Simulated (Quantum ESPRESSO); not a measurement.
# Carriers in GaN, part 4 of 5

Aim: where do the bands of GaN have their extrema, how heavy are electrons and holes, and what Seebeck coefficient follows?

Quantum ESPRESSO 7.5; DFT LDA, scalar-relativistic, plane waves, PseudoDojo norm-conserving pseudopotentials.

So far, gap on the ground-state mesh (eV): step 2 (a first look on a coarse mesh) 1.77; step 3 (relaxation) 2.01. The relaxed cell has a = 4.453 Å (conventional setting).

## 5. Band mesh and path

A mesh of 22×22×22 points at fixed density shows where the extrema lie and feeds the interpolation.

File nscf.in:

```
&CONTROL
  verbosity = 'high'
  calculation = 'nscf'
  prefix      = 'x'
  outdir      = './tmp'
  pseudo_dir  = './pseudo'
/
&SYSTEM
  nbnd = 17
  ibrav       = 0
  nat         = 2
  ntyp        = 2
  ecutwfc     = 84.0
  occupations = 'fixed'
/
&ELECTRONS
  diago_full_acc = .true.
  diago_thr_init = 1.0d-9
  conv_thr         = 1.0d-12
  mixing_beta      = 0.7
  electron_maxstep = 100
/
ATOMIC_SPECIES
 Ga     69.7230  Ga.upf
 N      14.0070  N.upf
CELL_PARAMETERS angstrom
     0.000000000    2.226519994    2.226519994
     2.226519994    0.000000000    2.226519994
     2.226519994    2.226519994    0.000000000
ATOMIC_POSITIONS crystal
 Ga     0.000000000   0.000000000   0.000000000
 N      0.750000000   0.750000000   0.750000000
K_POINTS automatic
 22 22 22 0 0 0
```

Run with:

```
$ OMP_NUM_THREADS=1 mpirun -n 4 pw.x -nk 4 -in nscf.in > nscf.out
```

What it wrote:

```text
[banner, memory and clock lines left out]
Program PWSCF v.7.5

     Atomic positions and unit cell read from directory:
     ./tmp/x.save/

     Message from routine setup:
     using ibrav=0 with symmetry is DISCOURAGED, use correct ibrav instead

     G-vector sticks info

     bravais-lattice index     =            0
     lattice parameter (alat)  =       5.9503  a.u.
     unit-cell volume          =     148.9726 (a.u.)^3
     number of atoms/cell      =            2
     number of atomic types    =            2
     number of electrons       =        18.00
     number of Kohn-Sham states=           17
     kinetic-energy cutoff     =      84.0000  Ry
     charge density cutoff     =     336.0000  Ry
     Exchange-correlation= SLA  PW   NOGX NOGC
                           (   1   4   0   0   0   0   0)

     celldm(1)=   5.950322  celldm(2)=   0.000000  celldm(3)=   0.000000
     celldm(4)=   0.000000  celldm(5)=   0.000000  celldm(6)=   0.000000

     crystal axes: (cart. coord. in units of alat)
               a(1) = (   0.000000   0.707107   0.707107 )
               a(2) = (   0.707107   0.000000   0.707107 )
               a(3) = (   0.707107   0.707107   0.000000 )

     reciprocal axes: (cart. coord. in units 2 pi/alat)
               b(1) = ( -0.707107  0.707107  0.707107 )
               b(2) = (  0.707107 -0.707107  0.707107 )
               b(3) = (  0.707107  0.707107 -0.707107 )

     PseudoPot. # 1 for Ga read from file:
     ./pseudo/Ga.upf
     Pseudo is Norm-conserving + core correction, Zval = 13.0
     Using radial grid of 1858 points,  6 beta functions with:
                l(1) =   0
                l(2) =   0
                l(3) =   1
                l(4) =   1
                l(5) =   2
                l(6) =   2

     PseudoPot. # 2 for N  read from file:
     ./pseudo/N.upf
     Pseudo is Norm-conserving + core correction, Zval =  5.0
     Using radial grid of 1058 points,  4 beta functions with:
                l(1) =   0
                l(2) =   0
                l(3) =   1
                l(4) =   1

     atomic species   valence    mass     pseudopotential
     Ga               13.00    69.72300     Ga( 1.00)
     N                 5.00    14.00700     N ( 1.00)

     24 Sym. Ops. (no inversion) found

   Cartesian axes

     site n.     atom                  positions (alat units)
         1        Ga     tau(   1) = (   0.0000000   0.0000000   0.0000000  )
         2        N      tau(   2) = (   1.0606602   1.0606602   1.0606602  )

   Crystallographic axes

     site n.     atom                  positions (cryst. coord.)
         1        Ga     tau(   1) = (  0.0000000  0.0000000  0.0000000  )
         2        N      tau(   2) = (  0.7500000  0.7500000  0.7500000  )

     number of k points=   328
                       cart. coord. in units 2pi/alat
        k(    1) = (   0.0000000   0.0000000   0.0000000), wk =   0.0001878
        k(    2) = (   0.0321412   0.0321412  -0.0321412), wk =   0.0015026
        k(    3) = (   0.0642824   0.0642824  -0.0642824), wk =   0.0015026
        k(    4) = (   0.0964237   0.0964237  -0.0964237), wk =   0.0015026
        k(    5) = (   0.1285649   0.1285649  -0.1285649), wk =   0.0015026
        k(    6) = (   0.1607061   0.1607061  -0.1607061), wk =   0.0015026
        [...]

                       cryst. coord.
        k(    1) = (   0.0000000   0.0000000   0.0000000), wk =   0.0001878
        k(    2) = (   0.0000000   0.0000000   0.0454545), wk =   0.0015026
        k(    3) = (   0.0000000   0.0000000   0.0909091), wk =   0.0015026
        k(    4) = (   0.0000000   0.0000000   0.1363636), wk =   0.0015026
        k(    5) = (   0.0000000   0.0000000   0.1818182), wk =   0.0015026
        k(    6) = (  -0.0000000  -0.0000000   0.2272727), wk =   0.0015026
        [...]

     Dense  grid:    15473 G-vectors     FFT dimensions: (  36,  36,  36)

     Dynamical RAM for                 wfc:       0.50 MB

     Dynamical RAM for     wfc (w. buffer):       0.50 MB

     Dynamical RAM for           str. fact:       0.47 MB

     Dynamical RAM for           local pot:       0.00 MB

     Dynamical RAM for          nlocal pot:       0.77 MB

     Dynamical RAM for                qrad:       2.94 MB

     Dynamical RAM for          rho,v,vnew:       1.78 MB

     Dynamical RAM for           G-vectors:       1.00 MB

     Dynamical RAM for          h,s,v(r/c):       0.05 MB

     Dynamical RAM for          <psi|beta>:       0.01 MB

     Dynamical RAM for                 psi:       1.00 MB

     Dynamical RAM for                hpsi:       1.00 MB

     Dynamical RAM for      wfcinit/wfcrot:       1.01 MB

     The potential is recalculated from file :
     ./tmp/x.save/charge-density

     Starting wfcs are   13 randomized atomic wfcs +    4 random wfcs

     Band Structure Calculation
     Davidson diagonalization with overlap

     Computing kpt #:     1  of    82 on this pool

     Computing kpt #:     2  of    82 on this pool

     Computing kpt #:     3  of    82 on this pool

     Computing kpt #:     4  of    82 on this pool

     Computing kpt #:     5  of    82 on this pool

     Computing kpt #:     6  of    82 on this pool

     Computing kpt #:     7  of    82 on this pool

     Computing kpt #:     8  of    82 on this pool

     Computing kpt #:     9  of    82 on this pool

     Computing kpt #:    10  of    82 on this pool

     Computing kpt #:    11  of    82 on this pool

     Computing kpt #:    12  of    82 on this pool

     Computing kpt #:    13  of    82 on this pool

     Computing kpt #:    14  of    82 on this pool

     Computing kpt #:    15  of    82 on this pool

     Computing kpt #:    16  of    82 on this pool

[...]
Computing kpt #:    75  of    82 on this pool

     Computing kpt #:    76  of    82 on this pool

     Computing kpt #:    77  of    82 on this pool

     Computing kpt #:    78  of    82 on this pool

     Computing kpt #:    79  of    82 on this pool

     Computing kpt #:    80  of    82 on this pool

     Computing kpt #:    81  of    82 on this pool

     Computing kpt #:    82  of    82 on this pool

     ethr =  1.00E-09,  avg # of iterations = 27.6

     End of band structure calculation

          k = 0.0000 0.0000 0.0000 (  1917 PWs)   bands (ev):

    -5.2860  -2.8733  -2.8733  -2.8733  -2.5254  -2.5254  10.8148  10.8148
    10.8148  12.8241  21.2004  21.2004  21.2004  28.6012  29.7744  29.7744
    29.7744

          k = 0.0321 0.0321-0.0321 (  1926 PWs)   bands (ev):

    -5.2608  -2.8701  -2.8701  -2.8658  -2.5258  -2.5258  10.5321  10.7905
    10.7905  13.0514  21.0787  21.2392  21.2392  28.6981  29.2755  29.2755
    29.6979

          k = 0.0643 0.0643-0.0643 (  1946 PWs)   bands (ev):

    -5.1878  -2.8609  -2.8609  -2.8411  -2.5267  -2.5267   9.8908  10.7206
    10.7206  13.5265  20.7699  21.3441  21.3441  28.5446  28.5938  28.5938
    30.0174

          k = 0.0964 0.0964-0.0964 (  1934 PWs)   bands (ev):

    -5.0743  -2.8471  -2.8471  -2.7921  -2.5274  -2.5274   9.0989  10.6137
    10.6137  14.0412  20.3884  21.4826  21.4826  28.0475  28.0613  28.0613
    30.9190

     [... levels at further points cut ...]
          k =-0.7071 0.3214-0.0000 (  1924 PWs)   bands (ev):

    -4.1855  -2.7204  -2.6805  -2.5216  -2.5070  -0.2897   4.8899   6.9438
     6.9738  16.9416  19.3685  21.3864  21.9297  26.2312  30.4081  34.7654
    35.4941

     highest occupied, lowest unoccupied level (ev):    10.8148   12.8241

     XML data file, pseudopotentials, collected wavefunctions
```

Elapsed: 26 s, on 4 MPI ranks of Arm Neoverse V1, shared host; peak memory 0.08 GiB.

This step gave:

| Item | Value |
| --- | --- |
| gap on the band mesh | 2.009 eV |

## 6. Bands along a path

Eigenvalues along a path through the zone show the dispersion between the points of the mesh.

A path through the symmetry points, for the eye.

bands.in, as its differences from nscf.in of step 5:

```diff
@@ -2,3 +2,3 @@
   verbosity = 'high'
-  calculation = 'nscf'
+  calculation = 'bands'
   prefix      = 'x'
@@ -32,3 +32,12 @@
  N      0.750000000   0.750000000   0.750000000
-K_POINTS automatic
- 22 22 22 0 0 0
+K_POINTS crystal
+ 50
+   0.000000000  0.000000000  0.000000000 1
+  -0.062500000 -0.062500000  0.000000000 1
+  -0.125000000 -0.125000000  0.000000000 1
+  -0.187500000 -0.187500000  0.000000000 1
+  -0.250000000 -0.250000000  0.000000000 1
+  -0.312500000 -0.312500000  0.000000000 1
+  -0.375000000 -0.375000000  0.000000000 1
+  -0.437500000 -0.437500000  0.000000000 1
+      [... 42 more points cut here ...]
```

Run with:

```
$ OMP_NUM_THREADS=1 mpirun -n 4 pw.x -nk 4 -in bands.in > bands.out
```

What it wrote:

```text
[banner, memory and clock lines left out]
Program PWSCF v.7.5

     Atomic positions and unit cell read from directory:
     ./tmp/x.save/

     Message from routine setup:
     using ibrav=0 with symmetry is DISCOURAGED, use correct ibrav instead

     G-vector sticks info

     bravais-lattice index     =            0
     lattice parameter (alat)  =       5.9503  a.u.
     unit-cell volume          =     148.9726 (a.u.)^3
     number of atoms/cell      =            2
     number of atomic types    =            2
     number of electrons       =        18.00
     number of Kohn-Sham states=           17
     kinetic-energy cutoff     =      84.0000  Ry
     charge density cutoff     =     336.0000  Ry
     Exchange-correlation= SLA  PW   NOGX NOGC
                           (   1   4   0   0   0   0   0)

     celldm(1)=   5.950322  celldm(2)=   0.000000  celldm(3)=   0.000000
     celldm(4)=   0.000000  celldm(5)=   0.000000  celldm(6)=   0.000000

     crystal axes: (cart. coord. in units of alat)
               a(1) = (   0.000000   0.707107   0.707107 )
               a(2) = (   0.707107   0.000000   0.707107 )
               a(3) = (   0.707107   0.707107   0.000000 )

     reciprocal axes: (cart. coord. in units 2 pi/alat)
               b(1) = ( -0.707107  0.707107  0.707107 )
               b(2) = (  0.707107 -0.707107  0.707107 )
               b(3) = (  0.707107  0.707107 -0.707107 )

     PseudoPot. # 1 for Ga read from file:
     ./pseudo/Ga.upf
     Pseudo is Norm-conserving + core correction, Zval = 13.0
     Using radial grid of 1858 points,  6 beta functions with:
                l(1) =   0
                l(2) =   0
                l(3) =   1
                l(4) =   1
                l(5) =   2
                l(6) =   2

     PseudoPot. # 2 for N  read from file:
     ./pseudo/N.upf
     Pseudo is Norm-conserving + core correction, Zval =  5.0
     Using radial grid of 1058 points,  4 beta functions with:
                l(1) =   0
                l(2) =   0
                l(3) =   1
                l(4) =   1

     atomic species   valence    mass     pseudopotential
     Ga               13.00    69.72300     Ga( 1.00)
     N                 5.00    14.00700     N ( 1.00)

     24 Sym. Ops. (no inversion) found

   Cartesian axes

     site n.     atom                  positions (alat units)
         1        Ga     tau(   1) = (   0.0000000   0.0000000   0.0000000  )
         2        N      tau(   2) = (   1.0606602   1.0606602   1.0606602  )

   Crystallographic axes

     site n.     atom                  positions (cryst. coord.)
         1        Ga     tau(   1) = (  0.0000000  0.0000000  0.0000000  )
         2        N      tau(   2) = (  0.7500000  0.7500000  0.7500000  )

     number of k points=    50
                       cart. coord. in units 2pi/alat
        k(    1) = (   0.0000000   0.0000000   0.0000000), wk =   0.0400000
        k(    2) = (   0.0000000   0.0000000  -0.0883883), wk =   0.0400000
        k(    3) = (   0.0000000   0.0000000  -0.1767767), wk =   0.0400000
        k(    4) = (  -0.0000000   0.0000000  -0.2651650), wk =   0.0400000
        k(    5) = (   0.0000000   0.0000000  -0.3535534), wk =   0.0400000
        k(    6) = (   0.0000000  -0.0000000  -0.4419417), wk =   0.0400000
        [...]

                       cryst. coord.
        k(    1) = (   0.0000000   0.0000000   0.0000000), wk =   0.0400000
        k(    2) = (  -0.0625000  -0.0625000   0.0000000), wk =   0.0400000
        k(    3) = (  -0.1250000  -0.1250000   0.0000000), wk =   0.0400000
        k(    4) = (  -0.1875000  -0.1875000   0.0000000), wk =   0.0400000
        k(    5) = (  -0.2500000  -0.2500000   0.0000000), wk =   0.0400000
        k(    6) = (  -0.3125000  -0.3125000   0.0000000), wk =   0.0400000
        [...]

     Dense  grid:    15473 G-vectors     FFT dimensions: (  36,  36,  36)

     Dynamical RAM for                 wfc:       0.50 MB

     Dynamical RAM for     wfc (w. buffer):       0.50 MB

     Dynamical RAM for           str. fact:       0.47 MB

     Dynamical RAM for           local pot:       0.00 MB

     Dynamical RAM for          nlocal pot:       0.77 MB

     Dynamical RAM for                qrad:       2.94 MB

     Dynamical RAM for          rho,v,vnew:       1.78 MB

     Dynamical RAM for           G-vectors:       1.00 MB

     Dynamical RAM for          h,s,v(r/c):       0.05 MB

     Dynamical RAM for          <psi|beta>:       0.01 MB

     Dynamical RAM for                 psi:       1.00 MB

     Dynamical RAM for                hpsi:       1.00 MB

     Dynamical RAM for      wfcinit/wfcrot:       1.01 MB

     The potential is recalculated from file :
     ./tmp/x.save/charge-density

     Starting wfcs are   13 randomized atomic wfcs +    4 random wfcs

     Band Structure Calculation
     Davidson diagonalization with overlap

     Computing kpt #:     1  of    13 on this pool

     Computing kpt #:     2  of    13 on this pool

     Computing kpt #:     3  of    13 on this pool

     Computing kpt #:     4  of    13 on this pool

     Computing kpt #:     5  of    13 on this pool

     Computing kpt #:     6  of    13 on this pool

     Computing kpt #:     7  of    13 on this pool

     Computing kpt #:     8  of    13 on this pool

     Computing kpt #:     9  of    13 on this pool

     Computing kpt #:    10  of    13 on this pool

     Computing kpt #:    11  of    13 on this pool

     Computing kpt #:    12  of    13 on this pool

     Computing kpt #:    13  of    13 on this pool

     ethr =  1.00E-09,  avg # of iterations = 28.5

     End of band structure calculation

          k = 0.0000 0.0000 0.0000 (  1917 PWs)   bands (ev):

    -5.2860  -2.8733  -2.8733  -2.8733  -2.5254  -2.5254  10.8148  10.8148
    10.8148  12.8241  21.2004  21.2004  21.2004  28.6012  29.7744  29.7744
    29.7744

          k = 0.0000 0.0000-0.0884 (  1933 PWs)   bands (ev):

    -5.2231  -2.8622  -2.8622  -2.8603  -2.5304  -2.5222  10.3100  10.6789
    10.6789  13.3413  20.8330  21.3361  21.3361  27.6849  29.2972  30.0548
    30.0548

          k = 0.0000 0.0000-0.1768 (  1949 PWs)   bands (ev):

    -5.0472  -2.8300  -2.8300  -2.8142  -2.5402  -2.5132   9.3814  10.3096
    10.3096  14.2675  19.9795  21.7147  21.7147  25.4418  30.7436  30.8806
    30.8806

          k =-0.0000 0.0000-0.2652 (  1952 PWs)   bands (ev):

    -4.7995  -2.7800  -2.7800  -2.7340  -2.5178  -2.4996   8.3872   9.7979
     9.7979  15.1033  19.0270  22.2721  22.2721  23.6179  31.7459  32.2078
    32.2078

     [... levels at further points cut ...]
          k = 0.0000 0.0000-0.7071 (  1964 PWs)   bands (ev):

    -4.1920  -2.7908  -2.5410  -2.5410  -2.4419  -0.6074   4.4576   7.9621
     7.9621  14.1169  17.5278  22.5898  24.9465  24.9465  33.0885  36.0706
    36.8734

     XML data file, pseudopotentials, collected wavefunctions
```

Run time: 4.9 s. Hardware: 4 MPI ranks; peak memory 0.09 GiB; 19 s of CPU time.

The electronic bands at the labelled points (eV, zero at the Fermi or highest occupied level of the dense run; v1 is the highest filled band, c1 the lowest empty one):

| point | v3 | v2 | v1 | c1 | c2 |
| --- | --- | --- | --- | --- | --- |
| Γ | 0.00 | 0.00 | 0.00 | 2.01 | 10.39 |
| halfway | -3.43 | -1.57 | -1.57 | 4.68 | 7.49 |
| X | -6.36 | -2.85 | -2.85 | 3.30 | 6.71 |
| halfway | -6.26 | -3.53 | -2.71 | 3.91 | 7.20 |
| U | -6.09 | -4.49 | -2.29 | 4.98 | 8.01 |
| jump to K | -6.09 | -4.49 | -2.29 | 4.98 | 8.01 |
| halfway | -4.26 | -2.24 | -0.56 | 5.42 | 8.58 |
| Γ | 0.00 | 0.00 | 0.00 | 2.01 | 10.39 |
| halfway | -3.93 | -0.55 | -0.55 | 4.27 | 8.85 |
| L | -7.35 | -1.02 | -1.02 | 4.82 | 8.79 |
| halfway | -6.69 | -3.14 | -1.87 | 6.80 | 7.02 |
| W | -5.91 | -3.90 | -3.86 | 6.21 | 8.60 |
| halfway | -6.17 | -3.40 | -3.36 | 4.56 | 7.59 |
| X | -6.36 | -2.85 | -2.85 | 3.30 | 6.71 |

The electronic bands as a text plot (rows in eV, shown from -7.3 to 6.7 only):

```
    6.4 |            +        ++                     + ++++
    5.8 |                  +                               ++
    5.2 |                 +     +                 +++
    4.7 |     ++++       +       ++          +++++           +
    4.1 |    +    +    ++                   +                 +
    3.5 |  ++      ++++            ++      +                   ++
    2.9 |                                ++
    2.3 | +                          +  +
    1.7 |+                            ++
    1.1 |
    0.6 |
    0.0 |**                      **********
   -0.6 | ***                   *  ***  *  *****
   -1.2 |  ***              **** **             *****
   -1.8 |     **           *       **    **         ***
   -2.4 |    *  ***     ***     *                    * *
   -3.0 |          *****      ** **        *          * *     ***
   -3.5 |     **       **                              * * ***
   -4.1 |       **       *  **  *           *           ****
   -4.7 |                 **
   -5.3 |         *           **             **
   -5.9 |          **    *****                          ******
   -6.5 |            ****                      *      **      ***
   -7.1 |                                       ******
         Γ           X  U|K            Γ         L        W     X
```

On this path the gap is direct, 2.01 eV, with the valence top at Γ and the conduction bottom at Γ.

[end of part 4 of 5]

[Launcher and loader lines and one remark on files are left out of these logs.]

[Logs are printed without paths, hosts, clocks, repeated set-up lines and the standing remarks that a program may print on its own settings, such as how far it seeks lower states.]

[Hosts, paths, dates, database ids (printed as entryN), source tags and the programs' standing remarks are cut or masked in the printed files.]
